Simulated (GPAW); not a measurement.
# K on a Na site in NaTiS2: the K K absorption edge, part 2 of 3

What would an atomic-resolution core-loss or X-ray measurement see at and around this defect? System: K on a Na site in NaTiS2.

GPAW 26.7.0; X-ray absorption from dipole matrix elements to empty bands, plane-wave PAW PBE.

So far. Step 3 (The field without a hole): The mesh shows no gap, so the system is treated as a metal and the core electron is put at the Fermi level (neutral cell).

### Step 5. Spectrum with XCH, K atom 13

The holes are 6.9 Å apart. In GPAW the data set carries the hole's charge, so charge=0 means a charged cell and charge=-1 a neutral one. The excited electron is kept in the cell, where it fills the lowest empty states and screens the hole. After the field has converged, empty bands are computed with the density fixed and the dipole matrix elements are summed.

The absorber has 3 S at 2.85 Å and 3 S at 2.86 Å (distorted octahedral; the defect atom itself).

xas.py

```python
import numpy as np
from ase import Atoms
from ase.parallel import parprint, paropen
from gpaw import GPAW, PW, FermiDirac, Mixer, MixerDif, setup_paths
from gpaw.test import gen
setup_paths.insert(0, '.')
gen('K', name='fch1s', xcname='PBE', corehole=(1, 0, 1), write_xml=True)
from gpaw.mpi import world
world.barrier()

atoms = Atoms('Ti4S8KNa3',
    cell=[[-3.469, 6.00848425, 0],
     [-3.469, -6.00848425, 0],
     [0, 4.00565617, 6.86]],
    scaled_positions=[[0.9992375, 0.0009366, 0.9988317],
     [0.0003749, 0.50133, 0.9996427],
     [0.5001992, 0.5004118, 0.9999746],
     [0.5003824, 0.0004923, 0.0001795],
     [0.2623512, 0.7383416, 0.2134579],
     [0.2578907, 0.2329031, 0.2068468],
     [0.7673905, 0.2347046, 0.2080775],
     [0.7678488, 0.7438251, 0.207513],
     [0.7379188, 0.2624523, 0.7866539],
     [0.7404503, 0.7661921, 0.7913673],
     [0.233236, 0.7678318, 0.7918243],
     [0.2335072, 0.2594647, 0.7910935],
     [0.4999889, 0.5009193, 0.4979364],
     [0.5000225, 0.0005477, 0.5000817],
     [0.0001624, 0.0001879, 0.5000491],
     [0.9999327, 0.5000947, 0.5001568]],
    pbc=True)
atoms.calc = calc = GPAW(legacy_gpaw=True, mode=PW(400), xc='PBE', setups={12: 'fch1s'},
    kpts={'size': (3, 3, 2), 'gamma': True}, occupations=FermiDirac(0.1),
    charge=-1, mixer=Mixer(0.1, 5, 50), maxiter=150,
    convergence={'density': 0.0001}, txt='scf.txt')
energy = atoms.get_potential_energy() + calc.get_reference_energy()
ef = calc.get_fermi_level()
out = dict(energy=energy, fermi=ef, forces=atoms.get_forces().tolist())
parprint(f'all-electron energy {energy:.4f} eV, Fermi level {ef:.4f} eV')
ev = np.array([[calc.get_eigenvalues(k, s) for k in range(len(calc.get_ibz_k_points()))] for s in range(calc.get_number_of_spins())])
out['homo'], out['lumo'], out['counts'] = ev[ev < ef].max(), ev[ev > ef].min(), sorted(set((ev < ef).sum((0, 2)).tolist()))
out['filled'] = (ev[:, 0] < ef).sum(1).tolist()

from ase.units import Ha
from gpaw.xas import dipole_matrix_elements
nb = int(calc.get_number_of_electrons() / 2) + 155
top, nb = nb, nb + 8 + nb // 12
nscf = calc.fixed_density(kpts={'size': (3, 3, 3), 'gamma': True}, nbands=nb,
    convergence={'bands': top, 'eigenstates': 1e-5}, maxiter=60, txt='nscf.txt')
cell = atoms.cell.array
ops = [cell.T @ U.T @ np.linalg.inv(cell.T) for U in nscf.wfs.kd.symmetry.op_scc]
E = np.arange(-6, 28, 0.1)
fwhm = np.interp(E, [4, 25], [0.9, 3.5])
Y, X, zero, highest = 0, 0, 1e9, 1e9
for spin in range(nscf.get_number_of_spins()):
    wfs = nscf.wfs
    A = dipole_matrix_elements(wfs.setups[12])
    eps = np.zeros((wfs.kd.nibzkpts, nb))
    d = np.zeros((3, A.shape[1], wfs.kd.nibzkpts, nb), complex)
    for kpt in wfs.kpt_u:
        if kpt.s == spin and 12 in kpt.P_ani:
            eps[kpt.k] = kpt.eps_n * Ha
            d[:, :, kpt.k] = (kpt.weight * wfs.nspins / 2) ** 0.5 * np.inner(A, kpt.P_ani[12])
    world.sum(eps)
    world.sum(d)
    T = np.einsum('amkn,bmkn->abkn', d, d.conj()).real
    T = sum(np.einsum('ai,ijkn,bj->abkn', R, T, R) for R in ops) / len(ops)
    empty = eps > ef
    zero, highest = min(zero, eps[empty].min()), min(highest, eps[:, top - 1].min())
    lines = [(eps, T, empty)] if spin == 0 else lines + [(eps, T, empty)]
for eps, T, empty in lines:
    f = np.einsum('aakn->akn', T).reshape(3, -1)
    x = eps.ravel() - zero
    w = np.interp(x, E, fwhm) / 2.35482
    g = np.exp(-0.5 * ((E[:, None] - x) / w) ** 2) / (w * (2 * np.pi) ** 0.5)
    Y = Y + (f * empty.ravel()) @ g.T
    X = X + (f * ~empty.ravel()) @ g.T
out.update(E=E.round(2).tolist(), xas=Y.tolist(), xes=X.tolist(), zero=zero, valid=highest - zero, nk=len(eps), nb=nb)
for i in range(0, len(E), 10):
    parprint(f'{E[i]:7.2f}', *(f'{v:10.3e}' for v in Y[:, i]))
import json
with paropen('out.json', 'w') as f:
    json.dump(out, f)
```

Launch:

```bash
OMP_NUM_THREADS=1 mpirun -n 4 gpaw python xas.py
```

Numbers of over 12 decimals in the logs are rounded to 6 here.

The program printed:

```text
Input parameters:
  charge: -1
  convergence: {density: 0.0001}
  kpts: {gamma: True,
         size: (3, 3, 2)}
  maxiter: 150
  mixer: {backend: pulay,
          beta: 0.1,
          method: separate,
          nmaxold: 5,
          weight: 50}
  mode: {ecut: 400.0,
         name: pw}
  occupations: {fixmagmom: False,
                name: fermi-dirac,
                width: 0.1}
  setups: {12: fch1s}
  xc: PBE

Initialize ...

[... PAW data sets ...]

Reference energy: -205764.807767  # eV

Spin-paired calculation

[... convergence settings ...]
Symmetries present (total): 1
  [... symmetry matrices ...]

18 k-points: 3 x 3 x 2 Monkhorst-Pack grid + [0.000000,0.000000,1/4]
10 k-points in the irreducible part of the Brillouin zone
       k-points in crystal coordinates                weights
   0:     0.00000000    0.00000000    0.00000000          1/18
   1:     0.00000000    0.00000000    0.50000000          1/18
   2:     0.00000000    0.33333333    0.00000000          2/18
   3:     0.00000000    0.33333333    0.50000000          2/18
   4:     0.33333333   -0.33333333    0.00000000          2/18
   5:     0.33333333   -0.33333333    0.50000000          2/18
   6:     0.33333333    0.00000000    0.00000000          2/18
   7:     0.33333333    0.00000000    0.50000000          2/18
   8:     0.33333333    0.33333333    0.00000000          2/18
   9:     0.33333333    0.33333333    0.50000000          2/18

Wave functions: Plane wave expansion
  Cutoff energy: 400.000 eV
  Number of coefficients (min, max): 5176, 5204
  Pulay-stress correction: 0.000000 eV/Ang^3 (de/decut=0.000000)
  Using FFTW library
  Wavefunction extrapolation:
    Improved wavefunction reuse through dual PAW basis

Occupation numbers: Fermi-Dirac:
  width: 0.1000  # eV

Eigensolver
   Davidson(niter=2)

Densities:
  Coarse grid: 35*35*40 grid
  Fine grid: 70*70*80 grid
  Total Charge: 0.000000

Density mixing:
  Method: separate
  Backend: pulay
  Linear mixing parameter: 0.1
  old densities: 5
  Width of damping distribution: 1.1
  Damping of long wavelength oscillations: 50

[... Hamiltonian set-up ...]
Number of atoms: 16
Number of atomic orbitals: 110
Number of bands in calculation: 81
Number of valence electrons: 127
Bands to converge: occupied

... initialized

Initializing position-dependent things.

Density initialized from atomic densities
Creating initial wave functions:
  81 bands from LCAO basis set

                   Ti

               Ti
                 S
                  Ti
          S        S
            Na      Na
             S
              K        Na
               S

         S        STi

            S

Atomic positions and initial magnetic moments

Positions:
   0 Ti    -3.469604    9.999252    6.851985    ( 0.0000,  0.0000,  0.0000)
   1 Ti    -1.740414    0.994244    6.857549    ( 0.0000,  0.0000,  0.0000)
   2 Ti    -3.471120    4.004277    6.859826    ( 0.0000,  0.0000,  0.0000)
   3 Ti    -1.737534    3.004301    0.001231    ( 0.0000,  0.0000,  0.0000)
   4 S     -3.471403   -2.004942    1.464321    ( 0.0000,  0.0000,  0.0000)
   5 S     -1.702564    0.978695    1.418969    ( 0.0000,  0.0000,  0.0000)
   6 S     -3.476268    4.034122    1.427412    ( 0.0000,  0.0000,  0.0000)
[...]
13 Na    -1.736478    5.004242    3.430560    ( 0.0000,  0.0000,  0.0000)
  14 Na    -0.001215    2.002872    3.430337    ( 0.0000,  0.0000,  0.0000)
  15 Na    -5.203595    5.006725    3.431076    ( 0.0000,  0.0000,  0.0000)

Unit cell:
           periodic     x           y           z      points  spacing
  1. axis:    yes   -3.469000    6.008484    0.000000    35     0.1648
  2. axis:    yes   -3.469000   -6.008484    0.000000    35     0.1648
  3. axis:    yes    0.000000    4.005656    6.860000    40     0.1715

  Lengths:   6.938000   6.938000   7.943858
  Angles:  115.892853  64.107147 120.000000

Effective grid spacing dv^(1/3) = 0.1800

iter:   1   -96.428515
iter:   2   -95.002099   -0.78  -1.24
iter:   3   -93.922872   -1.13  -1.34
iter:   4   -93.892479   -2.03  -1.50
iter:   5   -94.067488   -1.82  -1.53
iter:   6   -93.916156   -1.64  -1.64
iter:   7   -93.883611   -2.77  -2.00
iter:   8   -93.880634c  -2.94  -2.27
iter:   9   -93.879592c  -3.92  -2.63
iter:  10   -93.878744c  -4.56  -2.69
iter:  11   -93.877981c  -3.92  -2.76
iter:  12   -93.878035c  -4.68  -3.11
iter:  13   -93.877701c  -4.70  -3.18
iter:  14   -93.877762c  -5.61  -3.39
iter:  15   -93.877762c  -5.98  -3.62
iter:  16   -93.877753c  -6.15  -3.68
iter:  17   -93.877723c  -6.63  -3.97
iter:  18   -93.877733c  -7.39  -4.22c
iter:  19   -93.877732c  -7.90c -4.36c

Converged after 19 iterations.

Dipole moment: (0.112765, 0.544583, 0.325558) |e|*Ang

Energy contributions relative to reference atoms: (reference = -205764.807767)

Kinetic:       +109.743831
Potential:     -106.656890
External:        +0.000000
XC:             -96.164942
Entropy (-ST):   -0.367814
Local:           -0.615823
SIC:             +0.000000
--------------------------
Free energy:    -94.061639
Extrapolated:   -93.877732

Showing only first 2 kpts
 Kpt  Band  Eigenvalues  Occupancy
  0    61      6.26271    1.99989
  0    62      6.26620    1.99989
  0    63      6.38163    1.99965
  0    64      7.04476    1.76432

  1    61      6.60891    1.99659
  1    62      6.64606    1.99506
  1    63      6.64930    1.99489
[...]
Fermi level: 7.24606

No gap
No difference between direct/indirect transitions

Forces in eV/Ang:
  0 Ti   -0.00176    0.00277   -0.00799
  1 Ti    0.01626    0.01917    0.00799
  2 Ti   -0.00383   -0.01758   -0.01388
  3 Ti   -0.00181    0.00285   -0.01022
  4 S     0.00123    0.00457    0.01984
  5 S    -0.33611    0.19569    0.66053
  6 S     0.01472   -0.38907    0.62319
[...]
13 Na   -0.01162   -0.01411   -0.00033
 14 Na   -0.00302   -0.00203   -0.00342
 15 Na    0.00361   -0.00984   -0.00019
Scalar-relativistic atomic PBE calculation for K (Potassium, Z=19)
Core hole in 1s state (1s occupation: 1.0)
600 radial gridpoints.
|------------------------------------------------|
|------------------------------------------------|
[... the atom generator's iteration count ...]

Energy contributions:
-------------------------
Kinetic:     +470.836297
XC:           -27.810464
Potential:   -911.651723
-------------------------
Total:       -468.625889

state      eigenvalue         ekin         rmax
-----------------------------------------------
1s^1.0 :  -137.429257   178.943551        0.052
2s^2.0 :   -15.002284    31.245344        0.307
2p^6.0 :   -12.568172    30.913945        0.248
3s^2.0 :    -1.931532     6.069801        1.011
3p^6.0 :    -1.289847     5.160334        1.048
4s^1.0 :    -0.325459     0.816784        3.191
-----------------------------------------------
(units: Bohr and Hartree)

Generating PAW setup
Kinetic energy of the core from tauc = 428.562095
Cutoffs:
rc(s)=2.120
rc(p)=2.090
rc(d)=1.770
rc(vbar)=2.070
rc(comp)=2.090
rc(nct)=2.120

Kinetic energy of the core states: 426.917908
Charge: 1.0
Core electrons: 9.0
Valence electrons: 9.0
Pseudo-core charge: 0.000154
Shape function alpha=2.289
Pseudo-electron charge 6.218459
state    eigenvalue         norm
--------------------------------
3s(2) :    -1.931532     0.850446
4s(1) :    -0.325459     0.980013
3p(6) :    -1.289847     0.589567
*p    :    -0.289847
*d    :     0.000000
--------------------------------

Diagonalizing with gridspacing h=0.050

state   all-electron     PAW
-------------------------------
3s:      -1.931532    -1.932218
3p:      -1.289847    -1.291422
*d:                   -0.307940
*f:                   -0.034939
-------------------------------
all-electron energy -205858.6855 eV, Fermi level 7.2461 eV
[...]
25.00  8.374e-07  8.382e-07  6.502e-07
  26.00  7.826e-07  7.836e-07  7.065e-07
  27.00  7.171e-07  7.181e-07  7.613e-07
```

Wall time 3.2 min (4 MPI ranks of Arm Neoverse V2, shared host); peak memory 0.48 GiB.

The K K spectrum, K atom 13, excited-electron core hole (neutral cell) (energy from the lowest empty level; intensity scaled to a mean of 1 over the first 20 eV):

| E (eV) | isotropic | ε ∥ x | ε ∥ z |
| --- | --- | --- | --- |
| -2.0 | 0.00 | 0.00 | 0.00 |
| -1.5 | 0.00 | 0.00 | 0.00 |
| -1.0 | 0.00 | 0.00 | 0.00 |
| -0.5 | 0.02 | 0.02 | 0.02 |
| 0.0 | 0.07 | 0.06 | 0.08 |
| 0.5 | 0.14 | 0.14 | 0.13 |
| 1.0 | 0.19 | 0.21 | 0.15 |
| 1.5 | 0.25 | 0.19 | 0.35 |
| 2.0 | 0.52 | 0.45 | 0.67 |
| 2.5 | 0.67 | 0.75 | 0.51 |
| 3.0 | 0.52 | 0.68 | 0.21 |
| 3.5 | 0.80 | 1.12 | 0.15 |
| 4.0 | 1.17 | 1.61 | 0.31 |
| 4.5 | 1.15 | 1.50 | 0.46 |
| 5.0 | 1.08 | 1.32 | 0.59 |
| 5.5 | 0.90 | 0.90 | 0.89 |
| 6.0 | 0.71 | 0.56 | 1.01 |
| 6.5 | 0.87 | 0.75 | 1.12 |
| 7.0 | 1.16 | 0.99 | 1.51 |
| 7.5 | 1.22 | 1.00 | 1.68 |
| 8.0 | 1.14 | 0.98 | 1.46 |
| 8.5 | 1.07 | 1.00 | 1.22 |
| 9.0 | 1.01 | 0.96 | 1.12 |
| 9.5 | 1.00 | 0.93 | 1.15 |
| 10.0 | 1.08 | 1.00 | 1.25 |
| 10.5 | 1.17 | 1.06 | 1.40 |
| 11.0 | 1.20 | 1.05 | 1.50 |
| 11.5 | 1.17 | 1.03 | 1.45 |
| 12.0 | 1.13 | 1.07 | 1.27 |
| 12.5 | 1.09 | 1.12 | 1.04 |
| 13.0 | 1.01 | 1.08 | 0.87 |
| 13.5 | 0.88 | 0.94 | 0.76 |
| 14.0 | 0.78 | 0.81 | 0.72 |
| 14.5 | 0.75 | 0.76 | 0.73 |
| 15.0 | 0.80 | 0.81 | 0.76 |
| 15.5 | 0.91 | 0.96 | 0.81 |
| 16.0 | 1.06 | 1.15 | 0.87 |
| 16.5 | 1.23 | 1.36 | 0.95 |
| 17.0 | 1.39 | 1.56 | 1.04 |
| 17.5 | 1.51 | 1.69 | 1.15 |
| 18.0 | 1.57 | 1.73 | 1.25 |
| 18.5 | 1.59 | 1.69 | 1.38 |
| 19.0 | 1.60 | 1.62 | 1.56 |
| 19.5 | 1.62 | 1.54 | 1.77 |
| 20.0 | 1.62 | 1.47 | 1.93 |
| 20.5 | 1.57 | 1.38 | 1.96 |
| 21.0 | 1.47 | 1.28 | 1.84 |
| 21.5 | 1.32 | 1.18 | 1.59 |
| 22.0 | 1.16 | 1.10 | 1.30 |
| 22.5 | 1.04 | 1.04 | 1.03 |
| 23.0 | 0.95 | 1.01 | 0.85 |
| 23.5 | 0.90 | 0.99 | 0.74 |
| 24.0 | 0.88 | 0.97 | 0.70 |
| 24.5 | 0.87 | 0.95 | 0.70 |
| 25.0 | 0.86 | 0.93 | 0.72 |
| 25.5 | 0.85 | 0.90 | 0.75 |

Main maxima below 25 eV (height): 2.4 eV (0.67), 4.1 eV (1.19), 7.4 eV (1.23), 11.0 eV (1.20) and 19.8 eV (1.62). A K edge sees empty p states on the absorber.

The total-energy difference is 3621.93 eV. One term is added: -19.86 eV, since the hole is spin-paired here and a spin-polarised one costs that much less in the free atom (computed apart). The photon energy is then 3602.07 eV. The tabulated edge of the element is 3608.4 eV. The functional leaves an error of a few eV in such absolute values.

### Step 6. Reference energy of the cell

The absorbing element, whose data set is made anew, changes for the next run, so it gets a reference energy of its own.

scf.py

```python
import numpy as np
from ase import Atoms
from ase.parallel import parprint, paropen
from gpaw import GPAW, PW, FermiDirac, Mixer, MixerDif, setup_paths
from gpaw.test import gen
setup_paths.insert(0, '.')
gen('S', name='nch1s', xcname='PBE', corehole=(1, 0, 0), write_xml=True)
from gpaw.mpi import world
world.barrier()

atoms = Atoms('Ti4S8KNa3',
    cell=[[-3.469, 6.00848425, 0],
     [-3.469, -6.00848425, 0],
     [0, 4.00565617, 6.86]],
    scaled_positions=[[0.9992375, 0.0009366, 0.9988317],
     [0.0003749, 0.50133, 0.9996427],
     [0.5001992, 0.5004118, 0.9999746],
     [0.5003824, 0.0004923, 0.0001795],
     [0.2623512, 0.7383416, 0.2134579],
     [0.2578907, 0.2329031, 0.2068468],
     [0.7673905, 0.2347046, 0.2080775],
     [0.7678488, 0.7438251, 0.207513],
     [0.7379188, 0.2624523, 0.7866539],
     [0.7404503, 0.7661921, 0.7913673],
     [0.233236, 0.7678318, 0.7918243],
     [0.2335072, 0.2594647, 0.7910935],
     [0.4999889, 0.5009193, 0.4979364],
     [0.5000225, 0.0005477, 0.5000817],
     [0.0001624, 0.0001879, 0.5000491],
     [0.9999327, 0.5000947, 0.5001568]],
    pbc=True)
atoms.calc = calc = GPAW(legacy_gpaw=True, mode=PW(400), xc='PBE', setups={6: 'nch1s'},
    kpts={'size': (3, 3, 2), 'gamma': True}, occupations=FermiDirac(0.1),
    charge=0, mixer=Mixer(0.1, 5, 50), maxiter=150,
    convergence={'density': 0.0001}, txt='scf.txt')
energy = atoms.get_potential_energy() + calc.get_reference_energy()
ef = calc.get_fermi_level()
out = dict(energy=energy, fermi=ef, forces=atoms.get_forces().tolist())
parprint(f'all-electron energy {energy:.4f} eV, Fermi level {ef:.4f} eV')
ev = np.array([[calc.get_eigenvalues(k, s) for k in range(len(calc.get_ibz_k_points()))] for s in range(calc.get_number_of_spins())])
out['homo'], out['lumo'], out['counts'] = ev[ev < ef].max(), ev[ev > ef].min(), sorted(set((ev < ef).sum((0, 2)).tolist()))
out['filled'] = (ev[:, 0] < ef).sum(1).tolist()
import json
with paropen('out.json', 'w') as f:
    json.dump(out, f)
```

Launch:

```bash
OMP_NUM_THREADS=1 mpirun -n 4 gpaw python scf.py
```

The program printed:

```text
Input parameters:
  convergence: {density: 0.0001}
  kpts: {gamma: True,
         size: (3, 3, 2)}
  maxiter: 150
  mixer: {backend: pulay,
          beta: 0.1,
          method: separate,
          nmaxold: 5,
          weight: 50}
  mode: {ecut: 400.0,
         name: pw}
  occupations: {fixmagmom: False,
                name: fermi-dirac,
                width: 0.1}
  setups: {6: nch1s}
  xc: PBE

Initialize ...

[...]
3s(2) :    -0.634076     1.192540
*s    :     0.365924
3p(4) :    -0.257545     0.999977
*p    :     0.742455
*d    :     0.000000
--------------------------------

Diagonalizing with gridspacing h=0.050

state   all-electron     PAW
-------------------------------
3s:      -0.634076    -0.634693
3p:      -0.257545    -0.257957
*d:                    0.042231
*f:                    0.074234
-------------------------------
all-electron energy -209480.6167 eV, Fermi level 6.9184 eV
[key lines of the parts left out:]
Converged after 18 iterations.
Dipole moment: (0.112702, 0.552427, 0.330042) |e|*Ang
Free energy:    -85.689993
Fermi level: 6.91838
```

Elapsed: 42 s, on 4 MPI ranks; peak memory 0.28 GiB.

Reference energy: -209480.617 eV with the cores included.

(Part 2 of 3 ends here.)

[Banner, clock and machine lines of the logs are left out without a mark of their own.]

[Logs are printed without paths, hosts, clocks, repeated set-up lines and the standing remarks that a program may print on its own settings, such as how far it seeks lower states.]

[Hosts, paths, dates, database ids (printed as entryN), source tags and the programs' standing remarks are cut or masked in the printed files.]

[Lists of maxima count a maximum above −3 eV only where it reaches 4 % of the highest in the window and stands out from its surroundings by 2 % of it (1.5 % where it reaches 55 %); shoulders and weaker maxima are passed over, and of the rest the first, up to two pre-edge ones and the few strongest are named.]
